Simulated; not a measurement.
# NMR shift of metallic IrW from a Zeeman field

Aim: the contact shift that conduction electrons give to the nuclei of IrW, and how far it is converged.

Method: DFT, PBE, plane-wave PAW, default files (PAW set soft_2), collinear spin, scalar-relativistic.

**1. Starting point**

Symmetry: Pmma, No. 51, orthorhombic system. The conventional cell has a = 4.452 Å, b = 2.760 Å, c = 4.811 Å, α = 90.00°, β = 90.00°, γ = 90.00°. Nearest to Ir lie 8 W at 2.74 to 2.77 Å and 4 Ir at 2.75 to 2.76 Å. W has 8 Ir at 2.74 to 2.77 Å and 4 W at 2.75 to 2.76 Å nearest. Farther neighbours are not listed.

The cell is an entry of the Crystallography Open Database; it need not be the form that is stable at ambient conditions.

**2. Applying a field to the spins**

A field acting on the spins alone polarises the electrons at the Fermi level, and through exchange the cores. The spin density that this leaves at a nucleus gives the contact field (2μ₀/3) μB ρ_s, and its ratio to B is the isotropic contact shift K; the spin-dipolar anisotropy is not included. The field, 300 T, is far above laboratory fields so that the moment stands clear of numerical noise; it splits the spins by 35 meV, against a smearing of 100 meV. The net moment comes from states near the Fermi level, so the mesh must be dense.

Contents of input.yaml:

```yaml
crystal:
  lattice:
    - [4.452, 0.0, 0.0]
    - [0.0, 2.76, 0.0]
    - [0.0, 0.0, 4.811]
  atoms:
    - { symbol: Ir, position: [0.75, 0.5, 0.333] }
    - { symbol: Ir, position: [0.25, 0.5, 0.667] }
    - { symbol: W, position: [0.75, 0.0, 0.833] }
    - { symbol: W, position: [0.25, 0.0, 0.167] }
kpoints:
  mp_grid: { grid: [10, 16, 9] }
scf:
  lower_state_search: "off"
  occupations: { method: fermi_dirac, width: 0.1 }
  convergence: { dr2_threshold: 1.0e-10 }
hamiltonian:
  xc: pbe
output:
  efg: { contact_densities: true, quadrupole_moments_barn: { Ir: 0.751 } }
  forces: false
  dos: { de: 0.02 }
  write_density: true
  write_potential: true
  elf: true
  volumetric_format: npy
magnetization:
  spin_polarized: true
  magnetic_field: 300
```

Command:

```
> dft run input.yaml --threads 4 --pin off --max-ram 8192MiB --backend cpu --events-out ev --progress --plain --runs-dir out
```

Numbers of over 12 decimals in the logs are rounded to 6 here.

The log of the run:

```text
[a pick of lines, long numbers rounded; other set-up, energy and force rows are left out]
Functional definition: PBE
Basis set: ecut = 420 eV, 1163 PW (Γ)
Symmetry: 8 space group operations
k-points: 270 of 1440
SCF iter   1: F=—  HF=-44642.336855 eV  |F-HF|=—  |Δ(HF+E_count)|=         —  Δρ=3.26e-2 (↑3.23e-2 ↓3.26e-2)  dr2=3.46e0  dr2_m=1.15e-4  M=0.042 μB ∫|m|=0.042 μB  β_m=1.00  ethr=3.10e-3  ⟨swp⟩=5.1  Hψ=77118  notcnv=0  defer=606
preconditioner: auto → Kerker (q_TF=auto, 2.750 Å⁻¹)  [metal: Δε(μ)=0.001 eV  Ē_g=8.620 eV  σ=0.100 eV  W_gap=0.00  n_scr=20 (ndim 8)  ℏωp=26.5 eV  f_vac=0.000  D(μ)=2.39/eV (n_scr^D=20)]
SCF iter   2: F=—  HF=-44641.815813 eV  |F-HF|=—  |Δ(HF+E_count)|=   5.21e-1  Δρ=2.26e-2 (↑2.25e-2 ↓2.26e-2)  dr2=1.27e0  dr2_m=8.08e-6  M=0.052 μB ∫|m|=0.052 μB  β_m=1.00  ethr=3.10e-3  ⟨swp⟩=2.0  Hψ=31103  notcnv=0  defer=1278
SCF iter   3: F=—  HF=-44637.913172 eV  |F-HF|=—  |Δ(HF+E_count)|=    3.90e0  Δρ=4.98e-2 (↑4.54e-2 ↓4.98e-2)  dr2=1.57e-1  dr2_m=1.19e0  M=4.296 μB ∫|m|=4.296 μB  ethr=2.06e-3  ⟨swp⟩=2.6  Hψ=34519  notcnv=0  defer=1296
SCF iter   4: F=—  HF=-44640.916997 eV  |F-HF|=—  |Δ(HF+E_count)|=         —  Δρ=4.28e-2 (↑4.28e-2 ↓3.37e-2)  dr2=1.79e-1  dr2_m=7.56e-1  M=0.922 μB ∫|m|=0.924 μB  β_m=0.30  ethr=2.53e-4  ⟨swp⟩=2.5  Hψ=41179  notcnv=0  defer=1023
SCF iter   5: F=—  HF=-44641.127561 eV  |F-HF|=—  |Δ(HF+E_count)|=   2.11e-1  Δρ=3.18e-2 (↑3.18e-2 ↓2.58e-2)  dr2=7.88e-2  dr2_m=4.31e-1  M=0.730 μB ∫|m|=0.733 μB  β_m=0.30  ethr=2.53e-4  ⟨swp⟩=1.0  Hψ=22327  notcnv=0  defer=1015
SCF iter   6: F=—  HF=-44641.248178 eV  |F-HF|=—  |Δ(HF+E_count)|=   1.21e-1  Δρ=2.19e-2 (↑2.19e-2 ↓2.09e-2)  dr2=1.13e-2  dr2_m=2.46e-1  M=0.583 μB ∫|m|=0.586 μB  β_m=0.30  ethr=1.27e-4  ⟨swp⟩=2.0  Hψ=30886  notcnv=0  defer=1013
SCF iter   7: F=—  HF=-44641.325707 eV  |F-HF|=—  |Δ(HF+E_count)|=   7.75e-2  Δρ=1.63e-2 (↑1.61e-2 ↓1.63e-2)  dr2=7.28e-4  dr2_m=1.42e-1  M=0.467 μB ∫|m|=0.470 μB  β_m=0.30  ethr=1.83e-5  ⟨swp⟩=2.2  Hψ=30905  notcnv=0  defer=1013
SCF iter   8: F=—  HF=-44641.371931 eV  |F-HF|=—  |Δ(HF+E_count)|=   4.62e-2  Δρ=1.25e-2 (↑1.22e-2 ↓1.25e-2)  dr2=3.84e-4  dr2_m=8.25e-2  M=0.377 μB ∫|m|=0.380 μB  β_m=0.30  ethr=1.17e-6  ⟨swp⟩=2.0  Hψ=35318  notcnv=0  defer=1013
SCF iter   9: F=—  HF=-44641.399519 eV  |F-HF|=—  |Δ(HF+E_count)|=   2.76e-2  Δρ=9.52e-3 (↑9.35e-3 ↓9.52e-3)  dr2=2.67e-4  dr2_m=4.82e-2  M=0.307 μB ∫|m|=0.310 μB  β_m=0.65  ethr=6.19e-7  ⟨swp⟩=2.0  Hψ=37667  notcnv=0  defer=1013
SCF iter  10: F=—  HF=-44641.441687 eV  |F-HF|=—  |Δ(HF+E_count)|=   4.22e-2  Δρ=6.66e-4 (↑6.66e-4 ↓6.47e-4)  dr2=2.42e-5  dr2_m=2.30e-4  M=0.073 μB ∫|m|=0.074 μB  β_m=0.82  ethr=4.31e-7  ⟨swp⟩=3.0  Hψ=46825  notcnv=0  defer=1011
SCF iter  11: F=—  HF=-44641.442050 eV  |F-HF|=—  |Δ(HF+E_count)|=         —  Δρ=4.89e-4 (↑4.69e-4 ↓4.89e-4)  dr2=3.18e-5  dr2_m=1.21e-4  M=0.044 μB ∫|m|=0.044 μB  β_m=0.82  ethr=3.90e-8  ⟨swp⟩=6.1  Hψ=66692  notcnv=0  defer=384
SCF iter  12: F=—  HF=-44641.442144 eV  |F-HF|=—  |Δ(HF+E_count)|=   9.32e-5  Δρ=1.92e-4 (↑1.92e-4 ↓1.80e-4)  dr2=1.89e-5  dr2_m=1.65e-5  M=0.052 μB ∫|m|=0.052 μB  β_m=0.91  ethr=3.90e-8  ⟨swp⟩=2.1  Hψ=36114  notcnv=0  defer=384
SCF iter  13: F=—  HF=-44641.442157 eV  |F-HF|=—  |Δ(HF+E_count)|=   1.37e-5  Δρ=9.30e-5 (↑9.30e-5 ↓8.47e-5)  dr2=2.09e-5  dr2_m=2.03e-6  M=0.055 μB ∫|m|=0.055 μB  β_m=0.90  ethr=3.05e-8  ⟨swp⟩=2.0  Hψ=29726  notcnv=0  defer=384
SCF iter  14: F=—  HF=-44641.442162 eV  |F-HF|=—  |Δ(HF+E_count)|=   4.52e-6  Δρ=1.34e-5 (↑1.23e-5 ↓1.34e-5)  dr2=9.80e-9  dr2_m=8.86e-8  M=0.057 μB ∫|m|=0.057 μB  β_m=0.95  ethr=3.05e-8  ⟨swp⟩=2.0  Hψ=27798  notcnv=0  defer=384
SCF iter  15: F=—  HF=-44641.442164 eV  |F-HF|=—  |Δ(HF+E_count)|=   2.56e-6  Δρ=1.43e-6 (↑1.43e-6 ↓9.38e-7)  dr2=6.20e-10  dr2_m=6.69e-10  M=0.057 μB ∫|m|=0.057 μB  β_m=0.98  ethr=1.58e-11  ⟨swp⟩=3.0  Hψ=45823  notcnv=0  defer=384
SCF iter  16: F=-44641.442164 eV  HF=-44641.442164 eV  |F-HF|=5.09e-11  |Δ(HF+E_count)|=  6.04e-10  Δρ=2.78e-7 (↑1.26e-7 ↓2.78e-7)  dr2=7.28e-11  dr2_m=1.46e-11  M=0.057 μB ∫|m|=0.057 μB  β_m=0.99  ethr=1.00e-12  ⟨swp⟩=4.9  Hψ=72912  notcnv=0
SCF iter  17: F=-44641.442164 eV  HF=-44641.442164 eV  |F-HF|=1.46e-11  |Δ(HF+E_count)|=    0.00e0  Δρ=3.93e-8 (↑3.93e-8 ↓3.06e-8)  dr2=8.24e-13  dr2_m=5.68e-13  M=0.057 μB ∫|m|=0.057 μB  β_m=0.99  ethr=1.00e-12  ⟨swp⟩=1.0  Hψ=46262  notcnv=0
SCF iter  18: F=-44641.442164 eV  HF=-44641.442164 eV  |F-HF|=1.46e-11  |Δ(HF+E_count)|=  2.18e-11  Δρ=5.22e-9 (↑5.22e-9 ↓4.98e-9)  dr2=7.55e-14  dr2_m=6.31e-15  M=0.057 μB ∫|m|=0.057 μB  ethr=1.00e-12  ⟨swp⟩=1.0  Hψ=46261  notcnv=0
SCF converged after 18 iterations
Magnetization: 0.0569 μB (31.0285 up, 30.9715 down)
Absolute magnetization: 0.0569 μB (∫|ρ↑−ρ↓|, with the PAW one-centre terms)
Per-site moments (μB) at R_I (Å): [(0.00909621, 1.129473), (0.00909621, 1.129473), (0.012840, 1.129473), (0.012840, 1.129473)]
Free energy (F): -44641.442164 eV
Fermi energy:    24.107741 eV
--- PAW observables at the nuclei: V_zz in 10²¹ V/m², potentials from the cell's mean, atoms counted from 1 ---
  atom   1  Ir V_zz =    +8.925075   η = 0.8888   by run symmetry: allowed   C_q = +162.0713 MHz
            electrostatic potential = -15797.466438 V   contact ρ = 11166198.845915 e/Å³   contact ρ_s (e/Å³): all electrons -0.040649, valence -0.013340
  atom   2  Ir V_zz =    +8.925075   η = 0.8888   by run symmetry: allowed   C_q = +162.0713 MHz
            electrostatic potential = -15797.466438 V   contact ρ = 11166198.845915 e/Å³   contact ρ_s (e/Å³): all electrons -0.040649, valence -0.013340
  atom   3  W  V_zz =   -12.830868   η = 0.1100   by run symmetry: allowed
            electrostatic potential = -14823.211068 V   contact ρ = 8822088.420956 e/Å³   contact ρ_s (e/Å³): all electrons +0.065342, valence +0.059560
  atom   4  W  V_zz =   -12.830868   η = 0.1100   by run symmetry: allowed
            electrostatic potential = -14823.211068 V   contact ρ = 8822088.420956 e/Å³   contact ρ_s (e/Å³): all electrons +0.065342, valence +0.059560
--- Band table (eV; the first three rows and the last of 540) ---
  k-point 0 ↑: bands = ["-68.1735", "-68.1543", "-49.6800", "-49.6214", "-25.1888", "-25.1147", "-25.0070", "-24.9483", "-24.8992", "-24.8648", "-14.1771", "-14.0834", "-13.8362", "-13.6347", "-13.5319", "-13.4559", "14.0561", "17.1502", "17.7243", "17.9156", "18.4372", "21.2975", "21.3562", "21.6746", "21.6771", "21.9370", "22.3742", "22.6243", "22.7936", "23.0326", "23.2281", "23.7939", "24.5201", "27.0159", "27.2123", "27.6853", "28.3148", "28.4917", "29.6812", "30.4032", "32.9507", "34.2799"]
  k-point 1 ↑: bands = ["-68.1735", "-68.1543", "-49.6800", "-49.6215", "-25.1883", "-25.1135", "-25.0064", "-24.9487", "-24.8991", "-24.8649", "-14.1772", "-14.0850", "-13.8408", "-13.6348", "-13.5324", "-13.4559", "14.1803", "17.2547", "17.7376", "17.9128", "18.5231", "21.0495", "21.3903", "21.7632", "21.7903", "21.9202", "22.4478", "22.4796", "22.7211", "22.9771", "23.1878", "23.6903", "24.1454", "27.2212", "27.4912", "27.5613", "28.0622", "28.4269", "28.5070", "31.7659", "32.7182", "34.1524"]
  k-point 2 ↑: bands = ["-68.1735", "-68.1543", "-49.6801", "-49.6215", "-25.1873", "-25.1104", "-25.0050", "-24.9498", "-24.8987", "-24.8652", "-14.1773", "-14.0889", "-13.8525", "-13.6350", "-13.5336", "-13.4558", "14.5418", "17.4725", "17.7037", "18.0009", "18.7746", "20.6073", "21.4877", "21.7941", "21.8045", "22.0067", "22.2182", "22.5626", "22.6500", "22.8265", "23.0461", "23.2722", "23.7410", "26.9818", "27.0595", "27.2426", "27.4683", "28.5458", "28.6669", "32.2061", "33.6853", "34.0741"]
  k-point 269 ↓: bands = ["-68.1069", "-68.1069", "-49.5556", "-49.5556", "-25.2000", "-25.2000", "-25.0861", "-25.0861", "-24.8835", "-24.8835", "-14.2632", "-14.2632", "-14.0283", "-14.0283", "-13.5838", "-13.5838", "17.5681", "17.5681", "17.5878", "17.5878", "19.5568", "19.5568", "19.5614", "19.5614", "22.9459", "22.9459", "24.3247", "24.3247", "24.4543", "24.4543", "25.0982", "25.0982", "26.1990", "26.1990", "28.0754", "28.0754", "28.3707", "28.3707", "29.5606", "29.5606", "33.3017", "33.3017"]
```

Wall time 65 s (4 threads of Arm Neoverse N1, shared host); peak memory 1.1 GiB; 4.2 min of CPU time.

The moment is 0.0569 μB a cell, a spin susceptibility of 26.5 × 10⁻⁶ emu per mole of atoms. With 7.769 T for 1 e/Å³:

| site | nucleus | contact shift (ppm) | from valence states | rest (mostly cores) |
| --- | --- | --- | --- | --- |
| Ir | 193Ir | -1050 | -345 | -707 |
| W | 183W | 1690 | 1540 | 150 |

The split depends on the files: semicore shells that they treat as valence count in the first part.

**3. Is the response linear?**

The shift is a ratio that holds only while the moment grows in step with the field, so the field is doubled.

input.yaml: that of step 2 with these lines changed.

```diff
@@ -21,9 +21,4 @@
   forces: false
-  dos: { de: 0.02 }
-  write_density: true
-  write_potential: true
-  elf: true
-  volumetric_format: npy
 magnetization:
   spin_polarized: true
-  magnetic_field: 300
+  magnetic_field: 600
```

The log of the run:

```text
[a pick of lines, long numbers rounded; other set-up, energy and force rows are left out]
[...]
Basis set: ecut = 420 eV, 1163 PW (Γ)
Symmetry: 8 space group operations
k-points: 270 of 1440
[...]
SCF converged after 18 iterations
Magnetization: 0.1137 μB (31.0568 up, 30.9432 down)
Absolute magnetization: 0.1137 μB (∫|ρ↑−ρ↓|, with the PAW one-centre terms)
Per-site moments (μB) at R_I (Å): [(0.018160, 1.129473), (0.018160, 1.129473), (0.025656, 1.129473), (0.025656, 1.129473)]
Free energy (F): -44641.443646 eV
Fermi energy:    24.109008 eV
[...]
atom   1  Ir V_zz =    +8.919094   η = 0.8876   by run symmetry: allowed   C_q = +161.9627 MHz
[...]
atom   2  Ir V_zz =    +8.919094   η = 0.8876   by run symmetry: allowed   C_q = +161.9627 MHz
[...]
atom   3  W  V_zz =   -12.816379   η = 0.1093   by run symmetry: allowed
[...]
atom   4  W  V_zz =   -12.816379   η = 0.1093   by run symmetry: allowed
[...]
```

It took 62 s on 4 threads; peak memory 1.1 GiB; 3.7 min of CPU time.

The moment goes from 0.0569 to 0.114 μB, a factor of 2.00, and the shift of Ir from -1050 to -1050 ppm. The response is linear on all sites, to 3 % of the larger of shift and valence part or 3 ppm; the largest move is -4 ppm, on W.

**4. How settled the numbers are**

Each row names what differs in the settings from the first run, the PAW files staying the same unless named (PBE, default files (PAW set soft_2), mesh 10×16×9, fermi dirac smearing of 0.1 eV, cutoff 420 eV, 300 T). Shifts in ppm; times on 4 threads of Arm Neoverse N1, shared host.

| run | time | χ_s (10⁻⁶ emu/mol) | Ir | W |
| --- | --- | --- | --- | --- |
| first run | 65 s | 26.5 | -1050 | 1690 |
| fermi dirac 0.025 eV | 58 s | 30.1 | -1080 | 1780 |
| 1000 T | 45 s | 26.4 | -1050 | 1680 |
| mesh 10×15×9, volume × 1.040 | 49 s | 29.6 | -1680 | 1320 |
| mesh 7×11×6 | 20 s | 30.3 | -1260 | 1700 |

**5. What came out**

```
193Ir contact shift : -1050 ppm
183W contact shift  : 1690 ppm
spin susceptibility : 26.5 × 10⁻⁶ emu per mole of atoms
```

What this shows: The spin part of the Knight shift is -1050 ppm on Ir and 1690 ppm on W in the first run. For its size, with shifts under 60 ppm counted as 60, Ir moves most with the settings. No row of the table has a finer mesh on this cell, so the value may still hold a sampling error; the coarser mesh 7×11×6 differs by -212 ppm on Ir. Narrowing the smearing to 0.025 eV on the same mesh changes the shift of Ir by -30 ppm. Over the rows of this table on the first cell the shift spans -1260 to -1050 ppm on Ir and 1680 to 1780 ppm on W. The orbital shift is left out; on d- and f-block metals such as Ir and W it can be large. Spin-orbit coupling is missing.

[Logs are printed without paths, hosts, clocks, repeated set-up lines and the standing remarks that a program may print on its own settings, such as how far it seeks lower states.]

[Hosts, paths, dates, database ids (printed as entryN), source tags and the programs' standing remarks are cut or masked in the printed files.]
